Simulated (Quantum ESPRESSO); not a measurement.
# CsBr (Pm-3m): potentials for phonons, part 3 of 3

Wanted: the same phonon run on CsBr (Pm-3m) at several levels.

Quantum ESPRESSO 7.5; DFT LDA, scalar-relativistic, plane waves, PseudoDojo norm-conserving pseudopotentials.

So far, mean static dielectric tensor (ions relaxed, fixed cell): step 7 (modes with the sum rule) 6.99.

The database entry behind the starting cell differs from later determinations by our own check (0.1 to 0.3 % short, probably kX units), so it need not match the best structure at ambient conditions.

## (11) Linear response at Γ, LDA, GBRV ultrasoft

Level of this step: DFT LDA, scalar-relativistic, plane waves, GBRV ultrasoft pseudopotentials (Quantum ESPRESSO).

It starts from a fresh copy of the ground state of step 10.

Input file ph.in:

```
phonons
&inputph
   prefix = 'x'
   outdir = './tmp'
   fildyn = 'g.dyn'
   tr2_ph = 1.0d-18
   epsil = .true.
/
0.000000000000 0.000000000000 0.000000000000
```

Run with:

```console
OMP_NUM_THREADS=1 mpirun -n 4 ph.x -nk 4 -in ph.in > ph.out
```

The log of the run:

```text
[banners, grids, parts of the stress and lines that vanish by symmetry left out]
[banner, memory and clock lines left out]
Program PHONON v.7.5

[...]
Exchange-correlation= PZ
                           (   1   1   0   0   0   0   0)
[...]
kinetic-energy cut-off    =      40.0000  Ry
     charge density cut-off    =     240.0000  Ry
     convergence threshold     =      1.0E-18
[...]
Exchange-correlation= PZ
                           (   1   1   0   0   0   0   0)
[...]
q = (   0.0000000   0.0000000   0.0000000 )
     49 Sym.Ops. (with q -> -q+G )
     G cutoff =  370.7919  (  29855 G-vectors)     FFT grid: ( 40, 40, 40)
     G cutoff =  247.1946  (  16279 G-vectors)  smooth grid: ( 32, 32, 32)
     number of k points=    20
[...]
Mode symmetry, O_h (m-3m)  point group:
[...]
Dielectric constant
[...]
End of electric fields calculation
          Dielectric constant in cartesian axis
[...]
Ey  (        0.00000        1.32919        0.00000 )
      Ez  (        0.00000        0.00000        1.32919 )
           atom    2  Br    Mean Z*:       -1.33385
      Ex  (       -1.33385        0.00000        0.00000 )
      Ey  (        0.00000       -1.33385        0.00000 )
      Ez  (        0.00000        0.00000       -1.33385 )
          Effective charges Sum: Mean:       -0.00466
[...]
Effective charges (d Force / dE) in cartesian axis with asr applied:
           atom    1  Cs    Mean Z*:        1.33152
[...]
atom    2  Br    Mean Z*:       -1.33152
[...]
q = (    0.000000000   0.000000000   0.000000000 )
[...]
freq (    1) =      -0.177734 [THz] =      -5.928582 [cm-1]
     freq (    2) =      -0.177734 [THz] =      -5.928582 [cm-1]
     freq (    3) =      -0.177734 [THz] =      -5.928582 [cm-1]
     freq (    4) =       2.457981 [THz] =      81.989436 [cm-1]
     freq (    5) =       2.457981 [THz] =      81.989436 [cm-1]
     freq (    6) =       2.457981 [THz] =      81.989436 [cm-1]
[...]
Mode symmetry, O_h (m-3m)  point group:
     freq (   1-   3) =         -5.9  [cm-1]   --> T_1u G_15  G_4- I
     freq (   4-   6) =         82.0  [cm-1]   --> T_1u G_15  G_4- I
```

Run time: 40 s. Hardware: 4 MPI ranks of Arm Neoverse V2, shared host; 2.6 min of CPU time.

Read from the output:

* miss of the charge sum rule: 0.004660 e
* largest acoustic frequency at the zone centre before the sum rule: -5.93 cm⁻¹
* highest optical zone-centre mode (no LO-TO term): 81.99 cm⁻¹
* lowest optical zone-centre mode: 81.99 cm⁻¹
* mean high-frequency dielectric constant: 3.396
* largest Born charge in size (third of the trace): 1.334 e

Born charge (rows field, columns displacement), before the sum rule (e), principal values of the symmetric part by kind of site:

| atom | atoms with these values | low | middle | high | mean |
| --- | --- | --- | --- | --- | --- |
| Cs1 | 1 | 1.33 | 1.33 | 1.33 | 1.33 |
| Br2 | 1 | -1.33 | -1.33 | -1.33 | -1.33 |

In full for Br2:

```
-1.33  0.00  0.00
 0.00 -1.33  0.00
 0.00  0.00 -1.33
```

The acoustic modes at Γ come out as far as 5.9 cm⁻¹ from zero, where they should vanish, a small numerical error; the Born charges miss their sum rule by 0.0047 e, which is good.

## (12) Modes with the sum rule, LDA, GBRV ultrasoft

Input file dynmat.in:

```
&input
   fildyn = 'g.dyn'
   asr = 'simple'
   fileig = 'dynmat.eig'
   lperm = .true.
/
```

Run with:

```console
dynmat.x -in dynmat.in > dynmat.out
```

The log of the run:

```text
[banners, grids, parts of the stress and lines that vanish by symmetry left out]
[banner, memory and clock lines left out]
Program DYNMAT v.7.5

     Reading Dynamical Matrix from file g.dyn
     ...Force constants read
     ...epsilon and Z* read
     A direction for q was not specified:TO-LO splitting will be absent

     Polarizability (A^3 units)
     multiply by 0.555954 for Clausius-Mossotti correction
        13.459292    0.000000    0.000000
         0.000000   13.459292    0.000000
[...]
IR activities are in (D/A)^2/amu units

# mode   [cm-1]    [THz]      IR
    1     -0.00   -0.0000    0.0000
    2     -0.00   -0.0000    0.0000
    3     -0.00   -0.0000    0.0000
    4     82.24    2.4655    0.8197
    5     82.24    2.4655    0.8197
    6     82.24    2.4655    0.8197

Electronic dielectric permittivity tensor (relative, adimensional)
[...]
... with zone-center polar mode contributions
[...]
0.000000    7.057963    0.000000
         0.000000    0.000000    7.057963
```

Elapsed: 0.47 s, on 1 thread.

Numbers from this step:

```yaml
highest_optical_zone_centre_mode_no_lo_to_term: 82.24 cm⁻¹
lowest_optical_zone_centre_mode: 82.24 cm⁻¹
mean_static_dielectric_constant: 7.058
```

Unit eigenvectors of the mass-weighted matrix after the sum rule; no LO-TO term. Modes at Γ, with each element's share of the kinetic energy:

| mode | frequency (cm⁻¹) | symmetry | Cs % | Br % |
| --- | --- | --- | --- | --- |
| 1 | 0.0 | acoustic | 62 | 38 |
| 2 | 0.0 | acoustic | 62 | 38 |
| 3 | 0.0 | acoustic | 62 | 38 |
| 4 | 82.2 | T1u | 38 | 62 |
| 5 | 82.2 | T1u | 38 | 62 |
| 6 | 82.2 | T1u | 38 | 62 |

With LDA and GBRV ultrasoft the highest optical mode lies at 82 cm⁻¹, -1.9 % from the first level, in a cell 0.8 % larger.

## (13) Modes along a direction of q (0 0 1)

Input file dynmat.in:

```
&input
   fildyn = 'g.dyn'
   asr = 'simple'
   fileig = 'dynmat.eig'
   q(1) = 0.0
   q(2) = 0.0
   q(3) = 1.0
/
```

Run with:

```console
dynmat.x -in dynmat.in > dynmat.out
```

The log of the run:

```text
[banner, memory and clock lines left out]
Program DYNMAT v.7.5

     Reading Dynamical Matrix from file g.dyn
     ...Force constants read
     ...epsilon and Z* read

     Polarizability (A^3 units)
     multiply by 0.555954 for Clausius-Mossotti correction
        13.459292    0.000000    0.000000
         0.000000   13.459292    0.000000
         0.000000    0.000000   13.459292

     IR activities are in (D/A)^2/amu units

# mode   [cm-1]    [THz]      IR
    1     -0.00   -0.0000    0.0000
    2     -0.00   -0.0000    0.0000
    3     -0.00   -0.0000    0.0000
    4     82.24    2.4655    0.8197
    5     82.24    2.4655    0.8197
    6    118.56    3.5543    0.8197
```

It took 0.47 s on 1 thread.

This step gave:

```
highest mode moved by the LO-TO term : 118.6 cm⁻¹
```

Zone-centre frequencies as printed; negative means imaginary. Modes:

| mode | frequency (cm⁻¹) |
| --- | --- |
| 1 | 0 |
| 2 | 0 |
| 3 | 0 |
| 4 | 82.24 |
| 5 | 82.24 |
| 6 | 118.6 |

The field moves one mode, from 82 to 119 cm⁻¹; the others stay.

## (14) All levels side by side

Simple sum rule. Levels:

| functional | potentials | ecutwfc (Ry) | k mesh | volume (Å³/atom) | pressure (GPa) | gap (eV) | optical mode 1 (cm⁻¹) | optical mode 2 (cm⁻¹) | optical mode 3 (cm⁻¹) | mean ε∞ | CPU time (s) |
| --- | --- | --- | --- | --- | --- | --- | --- | --- | --- | --- | --- |
| LDA | PseudoDojo norm-conserving | 36 | 6x6x6 | 35.01 | -0.01 | 4.507 | 83.81 | 83.81 | 83.81 | 3.42 | 91.8 |
| LDA | GBRV ultrasoft | 40 | 6x6x6 | 35.29 | 0 | 4.521 | 82.24 | 82.24 | 82.24 | 3.396 | 171.5 |

## (15) Outcome

```yaml
space_group_after_relaxation: Pm-3m
volume_per_atom: 35.0 Å³
gap_on_the_k_mesh: 4.51 eV
highest_optical_zone_centre_mode_no_lo_to_term: 83.8 cm⁻¹
highest_mode_moved_by_the_lo_to_term: 119.8 cm⁻¹
mean_high_frequency_dielectric_constant: 3.42
largest_born_charge_in_size_third_of_the_trace: 1.34 e
mean_static_dielectric_constant: 6.99
imaginary_optical_modes_at_the_zone_centre_first_level_no_q_mesh_in_this_session: none
highest_listed_optical_mode_lda_with_pseudodojo_nc: 83.81 cm⁻¹
highest_listed_optical_mode_lda_with_gbrv_ultrasoft: 82.24 cm⁻¹
```

What this shows: Counted from their means, the levels span 0.8 % in volume and 1.9 % in the highest listed mode, with one functional throughout. Left out of this account: PBE with PseudoDojo NC, since it is gradient-corrected and no frozen-mode check or second program bears its response out. What is said of the levels holds for those shown. At the LDA level the optical modes of CsBr (Pm-3m) at the zone centre (no LO-TO term) lie at 84 cm⁻¹. Along the directions run, the highest mode that the macroscopic field moves lies at 120 cm⁻¹. Lattice motion raises the mean dielectric constant from 3.420 to 6.988. The Born charge of Br is -1.337 e against a formal charge of -1, somewhat above it. The Lyddane-Sachs-Teller relation holds: (ωLO/ωTO)² is 2.04 and ε₀/ε∞ is 2.04. These are harmonic frequencies at zero temperature: anharmonic shifts and linewidths and thermal expansion are left out. Spin-orbit coupling is left out, which can matter for the heavy elements here. The relaxation ran at 36 Ry, under the 48 Ry recommended for these files; the stress of so short a basis can leave the cell about one per cent too small. The LDA runs differ in the fit of the correlation energy, Perdew-Zunger in some and Perdew-Wang in others.

[Host names and launcher messages were left out of these logs when they were recorded.]

[Logs are printed without paths, hosts, clocks, repeated set-up lines and the standing remarks that a program may print on its own settings, such as how far it seeks lower states.]

[Hosts, paths, dates, database ids (printed as entryN), source tags and the programs' standing remarks are cut or masked in the printed files.]
